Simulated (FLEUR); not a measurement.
**Collinear magnetic orders of CaNi5 with FLEUR**

A self-consistent run ends on one state, which hangs on the start. Several orders of CaNi5 are started in FLEUR and their energies compared.

Program: FLEUR MaX-R8.1. Level of theory: PBE; all-electron FLAPW, Dirac cores, scalar-relativistic bands. Results are calculated unless marked as measured.

Report form: the programs' logs are mostly left out.

## Step 1: Starting point

The structure is hexagonal, space group P6/mmm (No. 191). Conventional cell: a = 4.875 Å, b = 4.875 Å, c = 3.895 Å, α = 90.00°, β = 90.00°, γ = 120.00°. Nearest to Ca lie 18 Ni at 2.81 to 3.12 Å. Ni has 8 Ni at 2.40 to 2.44 Å and 4 Ca at 3.12 Å nearest. Ni has 9 Ni at 2.40 to 2.81 Å and 3 Ca at 2.81 Å nearest. Farther neighbours are not listed.

Coordinates:

```cif
data_structure
_symmetry_space_group_name_H-M 'P 1'
_symmetry_Int_Tables_number 1
_cell_length_a 4.8749
_cell_length_b 4.8749
_cell_length_c 3.8951
_cell_angle_alpha 90.000
_cell_angle_beta 90.000
_cell_angle_gamma 120.000
_cell_volume 80.16
loop_
_atom_site_label
_atom_site_type_symbol
_atom_site_fract_x
_atom_site_fract_y
_atom_site_fract_z
_atom_site_occupancy
Ca1 Ca 0.00000 0.00000 0.00000 1
Ni2 Ni 0.50000 0.00000 0.50000 1
Ni3 Ni 0.50000 0.50000 0.50000 1
Ni4 Ni 0.00000 0.50000 0.50000 1
Ni5 Ni 0.33333 0.66667 0.00000 1
Ni6 Ni 0.66667 0.33333 0.00000 1
```

The cell comes from a database of computed structures and need not be the stable phase.

## Step 2: Order 1, typed as ferro +++++

The parallel start is the test of whether parallel moments hold.

inpgen writes inp.xml from crystal.txt; cutoffs, mixing, functional, smearing and local orbitals are then set in the file. The k list default-1 (kpts.xml, not shown) is a Γ-centred 8×8×8 mesh; where the ranks do not divide the number of points, some are split in two of half the weight.

inp.xml

```
<?xml version="1.0" encoding="UTF-8" standalone="no"?>
<fleurInput fleurInputVersion="0.39">
   <comment>
      CaNi5
   </comment>
   <calculationSetup>
      <cutoffs Kmax="3.71" Gmax="11.1" GmaxXC="11.1" numbands="0"/>
      <scfLoop itmax="90" minDistance="0.00002" maxIterBroyd="15" imix="Anderson" alpha="0.05" precondParam="0.0" spinf="2.0" sdNocoIR="T"/>
      <coreElectrons ctail="T" frcor="F" kcrel="0" coretail_lmax="0"/>
      <xcFunctional name="pbe" relativisticCorrections="F"/>
      <magnetism jspins="2"/>
      <soc l_soc="F" theta="0.0" phi="0.0" spav="F"/>
      <expertModes spex="0" secvar="F"/>
      <geometryOptimization l_f="F" forcealpha="1.0" forcemix="BFGS" epsdisp="0.00001" epsforce="0.00001"/>
      <ldaU l_linMix="F" mixParam="0.05" spinf="1.0"/>
   </calculationSetup>
   <cell>
      <bzIntegration valenceElectrons="100.0" mode="hist" fermiSmearingEnergy="0.00293995">
         <kPointListSelection listName="default-1"/>
         <xi:include xmlns:xi="http://www.w3.org/2001/XInclude" href="kpts.xml"> </xi:include>
      </bzIntegration>
      <xi:include xmlns:xi="http://www.w3.org/2001/XInclude" href="sym.xml"> </xi:include>
      <bulkLattice scale="1.0">
         <bravaisMatrix>
            <row-1>    9.2122926460208294     0.0000000000377945     0.0000000000000000</row-1>
            <row-2>   -4.6061463230387609     7.9780794585205603     0.0000000000000000</row-2>
            <row-3>    0.0000000000000000     0.0000000000000000     7.3606117188989497</row-3>
         </bravaisMatrix>
      </bulkLattice>
   </cell>
   <atomSpecies>
      <species name="Calcium (Ca)" element="Ca" atomicNumber="20">
         <mtSphere radius="2.8" gridPoints="925" logIncrement="0.013"/>
         <atomicCutoffs lmax="10" lnonsphr="8"/>
         <electronConfig flipSpins="F">
            <coreConfig>(1s1/2) (2s1/2) (2p1/2) (2p3/2)</coreConfig>
            <valenceConfig>(3s1/2) (3p1/2) (3p3/2) (4s1/2)</valenceConfig>
         </electronConfig>
         <energyParameters s="4" p="4" d="3" f="4"/>
         <lo type="SCLO" l="0" n="3" eDeriv="0"/>
         <lo type="SCLO" l="1" n="3" eDeriv="0"/>
      </species>
      <species name="Nickel (Ni1.001" element="Ni" atomicNumber="28">
         <mtSphere radius="2.21" gridPoints="731" logIncrement="0.017"/>
         <atomicCutoffs lmax="8" lnonsphr="6"/>
         <electronConfig flipSpins="F">
            <coreConfig>(1s1/2) (2s1/2) (2p1/2) (2p3/2)</coreConfig>
            <valenceConfig>(3s1/2) (3p1/2) (3p3/2) (4s1/2) (3d3/2) (3d5/2)</valenceConfig>
            <stateOccupation state="(3d3/2)" spinUp="1.6" spinDown="1.6"/>
            <stateOccupation state="(3d5/2)" spinUp="2.9005" spinDown="1.8995"/>
         </electronConfig>
         <energyParameters s="4" p="4" d="3" f="4"/>
         <lo type="SCLO" l="0" n="3" eDeriv="0"/>
         <lo type="SCLO" l="1" n="3" eDeriv="0"/>
      </species>
   </atomSpecies>
   <atomGroups>
      <atomGroup species="Calcium (Ca)">
         <relPos label="                   1">.0000000000 .0000000000 .0000000000</relPos>
         <force calculate="T" relaxXYZ="TTT"/>
      </atomGroup>
      <atomGroup species="Nickel (Ni1.001">
         <relPos label="                   2">1.000/2.000 .0000000000 1.000/2.000</relPos>
         <relPos label="                   3">1.000/2.000 1.000/2.000 1.000/2.000</relPos>
         <relPos label="                   4">.0000000000 1.000/2.000 1.000/2.000</relPos>
         <force calculate="T" relaxXYZ="TTT"/>
      </atomGroup>
      <atomGroup species="Nickel (Ni1.001">
         <relPos label="                   5">1.000/3.000 -1.000/3.000 .0000000000</relPos>
         <relPos label="                   6">-1.000/3.000 1.000/3.000 .0000000000</relPos>
         <force calculate="T" relaxXYZ="TTT"/>
      </atomGroup>
   </atomGroups>
   <output dos="F" band="F" slice="F">
      <bandDOS minEnergy="-.5*Htr" maxEnergy="0.5*Htr" sigma="0.015" storeEVData="T"/>
      <plotting iplot="0" polar="F">
         <plot TwoD="T" vec1="  1.0  0.0  0.0" vec2="  0.0  1.0  0.0" vec3="  0.0  0.0  1.0" zero="  0.0  0.0  0.0" file="plot"/>
      </plotting>
      <moessbauerParams electricFieldGradient="F" isomerShift="F" coreHyperfine="F" valenceHyperfine="F"/>
   </output>
</fleurInput>
```

crystal.txt

```
CaNi5
&input film=F cartesian=F /
4.87493532851  0.00000000002  0.00000000000
-2.43746766427  4.22181783628  0.00000000000
0.00000000000  0.00000000000  3.89506798000
1.8897261246
1.0 1.0 1.0

6
20 0.00000000000  0.00000000000  0.00000000000
28 0.50000000000  0.00000000000  0.50000000000 : 1.001
28 0.50000000000  0.50000000000  0.50000000000 : 1.001
28 0.00000000000  0.50000000000  0.50000000000 : 1.001
28 0.33333333333  0.66666666667  0.00000000000 : 1.001
28 0.66666666667  0.33333333333  0.00000000000 : 1.001

&kpt div1=8 div2=8 div3=8 gamma=T /
```

Started as:

```sh
$ OMP_NUM_THREADS=1 inpgen -f crystal.txt > inpgen.log  # inp.xml is then edited as shown
$ OMP_NUM_THREADS=1 mpirun -n 4 fleur_MPI > fleur.log
```

Wall time 85 s (4 MPI ranks of Intel Xeon 6975P-C (Granite Rapids), shared host); peak memory 0.37 GiB.

Spin moment in the muffin-tin sphere by atom:

| atom | spin moment in the muffin-tin sphere (μB) |
| --- | --- |
| Ca1 | -0.041 |
| Ni2 | 0.443 |
| Ni3 | 0.443 |
| Ni4 | 0.443 |
| Ni5 | 0.394 |
| Ni6 | 0.394 |

This step gave:

| Item | Value |
| --- | --- |
| free energy | -225434.8204 eV |
| program's band gap on this mesh (in a metal only a level spacing) | 6.44e-4 eV |
| magnetization | 1.935 μB |
| final state | ferromagnetic |

After 35 cycles the largest moment stands at 0.443 μB.

## Step 3: Start 2: ferri ++-+-

An opposed order shows whether neighbours prefer unlike signs.

inp.xml: that of step 2 with these lines changed.

```diff
@@ -24,4 +24,4 @@
          <bravaisMatrix>
-            <row-1>    9.2122926460208294     0.0000000000377945     0.0000000000000000</row-1>
-            <row-2>   -4.6061463230387609     7.9780794585205603     0.0000000000000000</row-2>
+            <row-1>    9.2122926459830357     0.0000000000188973     0.0000000000000000</row-1>
+            <row-2>   -4.6061463230765556     7.9780794585583550     0.0000000000000000</row-2>
             <row-3>    0.0000000000000000     0.0000000000000000     7.3606117188989497</row-3>
@@ -55,2 +55,15 @@
       </species>
+      <species name="Nickel (Ni-1.001" element="Ni" atomicNumber="28">
+         <mtSphere radius="2.21" gridPoints="731" logIncrement="0.017"/>
+         <atomicCutoffs lmax="8" lnonsphr="6"/>
+         <electronConfig flipSpins="F">
+            <coreConfig>(1s1/2) (2s1/2) (2p1/2) (2p3/2)</coreConfig>
+            <valenceConfig>(3s1/2) (3p1/2) (3p3/2) (4s1/2) (3d3/2) (3d5/2)</valenceConfig>
+            <stateOccupation state="(3d3/2)" spinUp="1.6" spinDown="1.6"/>
+            <stateOccupation state="(3d5/2)" spinUp="1.8995" spinDown="2.9005"/>
+         </electronConfig>
+         <energyParameters s="4" p="4" d="3" f="4"/>
+         <lo type="SCLO" l="0" n="3" eDeriv="0"/>
+         <lo type="SCLO" l="1" n="3" eDeriv="0"/>
+      </species>
    </atomSpecies>
@@ -64,2 +77,5 @@
          <relPos label="                   3">1.000/2.000 1.000/2.000 1.000/2.000</relPos>
+         <force calculate="T" relaxXYZ="TTT"/>
+      </atomGroup>
+      <atomGroup species="Nickel (Ni-1.001">
          <relPos label="                   4">.0000000000 1.000/2.000 1.000/2.000</relPos>
@@ -69,2 +85,5 @@
          <relPos label="                   5">1.000/3.000 -1.000/3.000 .0000000000</relPos>
+         <force calculate="T" relaxXYZ="TTT"/>
+      </atomGroup>
+      <atomGroup species="Nickel (Ni-1.001">
          <relPos label="                   6">-1.000/3.000 1.000/3.000 .0000000000</relPos>
```

crystal.txt

```
CaNi5
&input film=F cartesian=F /
4.87493532849  0.00000000001  0.00000000000
-2.43746766429  4.22181783630  0.00000000000
0.00000000000  0.00000000000  3.89506798000
1.8897261246
1.0 1.0 1.0

6
20 0.00000000000  0.00000000000  0.00000000000
28 0.50000000000  0.00000000000  0.50000000000 : 1.001
28 0.50000000000  0.50000000000  0.50000000000 : 1.001
28 0.00000000000  0.50000000000  0.50000000000 : -1.001
28 0.33333333000  0.66666666500  0.00000000000 : 1.001
28 0.66666667000  0.33333333500  0.00000000000 : -1.001

&kpt div1=8 div2=8 div3=8 gamma=T /
```

Elapsed: 9.3 min, on 4 MPI ranks; peak memory 0.68 GiB.

The spin moment in the muffin-tin sphere vanishes on all atoms.

Read from the output:

```yaml
free_energy: -225434.8028 eV
program_s_band_gap_on_this_mesh_in_a_metal_only_a_level_spacing: 0.01057 eV
final_state: non-magnetic
```

It lies 3.52 meV a seeded atom over the first start.

## Step 4: Order 3, typed as ferri ++++-

Reversing part of the moments tests the sign of the couplings between them.

inp.xml: that of step 3 with these lines changed.

```diff
@@ -24,4 +24,4 @@
          <bravaisMatrix>
-            <row-1>    9.2122926459830357     0.0000000000188973     0.0000000000000000</row-1>
-            <row-2>   -4.6061463230765556     7.9780794585583550     0.0000000000000000</row-2>
+            <row-1>    9.2122926460208294     0.0000000000377945     0.0000000000000000</row-1>
+            <row-2>   -4.6061463230387609     7.9780794585205603     0.0000000000000000</row-2>
             <row-3>    0.0000000000000000     0.0000000000000000     7.3606117188989497</row-3>
@@ -77,5 +77,2 @@
          <relPos label="                   3">1.000/2.000 1.000/2.000 1.000/2.000</relPos>
-         <force calculate="T" relaxXYZ="TTT"/>
-      </atomGroup>
-      <atomGroup species="Nickel (Ni-1.001">
          <relPos label="                   4">.0000000000 1.000/2.000 1.000/2.000</relPos>
```

crystal.txt

```
CaNi5
&input film=F cartesian=F /
4.87493532851  0.00000000002  0.00000000000
-2.43746766427  4.22181783628  0.00000000000
0.00000000000  0.00000000000  3.89506798000
1.8897261246
1.0 1.0 1.0

6
20 0.00000000000  0.00000000000  0.00000000000
28 0.50000000000  0.00000000000  0.50000000000 : 1.001
28 0.50000000000  0.50000000000  0.50000000000 : 1.001
28 0.00000000000  0.50000000000  0.50000000000 : 1.001
28 0.33333333333  0.66666666667  0.00000000000 : 1.001
28 0.66666666667  0.33333333333  0.00000000000 : -1.001

&kpt div1=8 div2=8 div3=8 gamma=T /
```

Elapsed: 2.9 min, on 4 MPI ranks; peak memory 0.48 GiB.

Spin moment in the muffin-tin sphere by atom:

| atom | spin moment in the muffin-tin sphere (μB) |
| --- | --- |
| Ca1 | -0.041 |
| Ni2 | 0.443 |
| Ni3 | 0.443 |
| Ni4 | 0.443 |
| Ni5 | 0.394 |
| Ni6 | 0.394 |

Numbers from this step:

```yaml
free_energy: -225434.8204 eV
program_s_band_gap_on_this_mesh_in_a_metal_only_a_level_spacing: 6.41e-4 eV
magnetization: 1.935 μB
final_state: ferromagnetic
```

The typed pattern was not kept: a seeded moment turned or collapsed.

It lies level with the first start, and its largest moment is 0.443 μB against 0.443 μB.

## Step 5: Run 4 (no spin polarisation)

Without spin polarisation no moment can form, so the difference from the other runs is what forming moments gains.

inp.xml: that of step 4 with these lines changed.

```diff
@@ -10,3 +10,3 @@
       <xcFunctional name="pbe" relativisticCorrections="F"/>
-      <magnetism jspins="2"/>
+      <magnetism jspins="1"/>
       <soc l_soc="F" theta="0.0" phi="0.0" spav="F"/>
@@ -42,3 +42,3 @@
       </species>
-      <species name="Nickel (Ni1.001" element="Ni" atomicNumber="28">
+      <species name="Nickel (Ni)" element="Ni" atomicNumber="28">
          <mtSphere radius="2.21" gridPoints="731" logIncrement="0.017"/>
@@ -48,17 +48,4 @@
             <valenceConfig>(3s1/2) (3p1/2) (3p3/2) (4s1/2) (3d3/2) (3d5/2)</valenceConfig>
-            <stateOccupation state="(3d3/2)" spinUp="1.6" spinDown="1.6"/>
-            <stateOccupation state="(3d5/2)" spinUp="2.9005" spinDown="1.8995"/>
-         </electronConfig>
-         <energyParameters s="4" p="4" d="3" f="4"/>
-         <lo type="SCLO" l="0" n="3" eDeriv="0"/>
-         <lo type="SCLO" l="1" n="3" eDeriv="0"/>
-      </species>
-      <species name="Nickel (Ni-1.001" element="Ni" atomicNumber="28">
-         <mtSphere radius="2.21" gridPoints="731" logIncrement="0.017"/>
-         <atomicCutoffs lmax="8" lnonsphr="6"/>
-         <electronConfig flipSpins="F">
-            <coreConfig>(1s1/2) (2s1/2) (2p1/2) (2p3/2)</coreConfig>
-            <valenceConfig>(3s1/2) (3p1/2) (3p3/2) (4s1/2) (3d3/2) (3d5/2)</valenceConfig>
-            <stateOccupation state="(3d3/2)" spinUp="1.6" spinDown="1.6"/>
-            <stateOccupation state="(3d5/2)" spinUp="1.8995" spinDown="2.9005"/>
+            <stateOccupation state="(3d3/2)" spinUp="1.600000" spinDown="1.600000"/>
+            <stateOccupation state="(3d5/2)" spinUp="2.400000" spinDown="2.400000"/>
          </electronConfig>
@@ -74,3 +61,3 @@
       </atomGroup>
-      <atomGroup species="Nickel (Ni1.001">
+      <atomGroup species="Nickel (Ni)">
          <relPos label="                   2">1.000/2.000 .0000000000 1.000/2.000</relPos>
@@ -80,7 +67,4 @@
       </atomGroup>
-      <atomGroup species="Nickel (Ni1.001">
+      <atomGroup species="Nickel (Ni)">
          <relPos label="                   5">1.000/3.000 -1.000/3.000 .0000000000</relPos>
-         <force calculate="T" relaxXYZ="TTT"/>
-      </atomGroup>
-      <atomGroup species="Nickel (Ni-1.001">
          <relPos label="                   6">-1.000/3.000 1.000/3.000 .0000000000</relPos>
```

crystal.txt

```
CaNi5
&input film=F cartesian=F /
4.87493532851  0.00000000002  0.00000000000
-2.43746766427  4.22181783628  0.00000000000
0.00000000000  0.00000000000  3.89506798000
1.8897261246
1.0 1.0 1.0

6
20 0.00000000000  0.00000000000  0.00000000000
28 0.50000000000  0.00000000000  0.50000000000
28 0.50000000000  0.50000000000  0.50000000000
28 0.00000000000  0.50000000000  0.50000000000
28 0.33333333333  0.66666666667  0.00000000000
28 0.66666666667  0.33333333333  0.00000000000

&kpt div1=8 div2=8 div3=8 gamma=T /
```

Run time: 30 s. Hardware: 4 MPI ranks; peak memory 0.31 GiB; 2 min of CPU time.

Numbers from this step:

| Item | Value |
| --- | --- |
| free energy | -225434.8028 eV |
| program's band gap on this mesh (in a metal only a level spacing) | 0.01057 eV |
| final state | non-magnetic (no spin polarisation) |

It lies 3.53 meV a seeded atom over the first start.

## Step 6: An attempt with other settings

A slip in the input shows what the program catches and what it lets pass.

inp.xml: that of step 2 with these lines changed.

```diff
@@ -7,3 +7,3 @@
       <cutoffs Kmax="3.71" Gmax="11.1" GmaxXC="11.1" numbands="0"/>
-      <scfLoop itmax="90" minDistance="0.00002" maxIterBroyd="15" imix="Anderson" alpha="0.05" precondParam="0.0" spinf="2.0" sdNocoIR="T"/>
+      <scfLoop itmax="75" minDistance="0.00002" maxIterBroyd="15" imix="Anderson" alpha="0.05" precondParam="0.0" spinf="2.0" sdNocoIR="T"/>
       <coreElectrons ctail="T" frcor="F" kcrel="0" coretail_lmax="0"/>
@@ -39,4 +39,2 @@
          <energyParameters s="4" p="4" d="3" f="4"/>
-         <lo type="SCLO" l="0" n="3" eDeriv="0"/>
-         <lo type="SCLO" l="1" n="3" eDeriv="0"/>
       </species>
@@ -52,4 +50,2 @@
          <energyParameters s="4" p="4" d="3" f="4"/>
-         <lo type="SCLO" l="0" n="3" eDeriv="0"/>
-         <lo type="SCLO" l="1" n="3" eDeriv="0"/>
       </species>
```

crystal.txt is that of step 2.

The job ended after 61 s (4 MPI ranks; peak memory 0.37 GiB).

Convergence was reached, yet the input spoils the result.

The fault in the input: semicore states without local orbitals.

The two runs compared:

| quantity | this run | first run | difference |
| --- | --- | --- | --- |
| largest moment (μB) | 0 | 0.44253 | -0.443 |
| magnetization (μB) | 0 | 1.9348 | -1.93 |
| free energy (eV) | -221139.52 | -225434.82 | 4295 |

The two runs differ clearly in the largest moment: 0 μB against 0.443 μB.

Semicore states counted as valence have no basis functions without local orbitals, so their electrons fill higher states.

## Step 7: Energies of the orders

Free energies are divided by the number of seeded atoms.

Orders:

| start | final state | typed order kept | energy over the lowest (meV a seeded atom) | largest sphere moment (μB) | net moment (μB a primitive cell) | mesh matched | CPU time (s) |
| --- | --- | --- | --- | --- | --- | --- | --- |
| ferro +++++ | ferromagnetic | yes | 0 | 0.4425 | 1.935 | yes | 338.5 |
| ferri ++-+- | non-magnetic | no | 3.524 | 0 | 0 | yes | 2221 |
| ferri ++++- | ferromagnetic | no | 0 | 0.4425 | 1.935 | yes | 701 |
| no spin polarisation | non-magnetic | - | 3.525 | 0 | 0 | yes | 118.3 |

## Step 8: Results

| Quantity | Value |
| --- | --- |
| lowest state found | ferromagnetic (typed ferri ++++-) |
| largest site spin moment | 0.443 μB |
| next finished state | non-magnetic, 3.52 meV a seeded atom higher |
| energy gained by spin polarisation | 3.53 meV a seeded atom |

The lowest state found is ferromagnetic, reached from the start ferri ++++-, with moments up to 0.443 μB. Spin polarisation gains little, as in a weak itinerant magnet. 2 starts left the typed pattern (a sign turned, or a seeded moment died or shrank under 0.15 μB), so such an energy belongs to the state reached, not the one typed. This is the lowest of 4 finished starts, no proof of the ground state. With 5 seeded atoms in the first cell, sign patterns within that cell may remain untried.

[Logs and program files are shortened in this print: banners, set-up blocks, solver, clock and traceback lines can be left out without a mark of their own.]

[Logs are printed without paths, hosts, clocks, repeated set-up lines and the standing remarks that a program may print on its own settings, such as how far it seeks lower states.]

[Hosts, paths, dates, database ids (printed as entryN), source tags and the programs' standing remarks are cut or masked in the printed files.]

[Where a cell is said to come from a database of computed structures, the database is the Materials Project.]
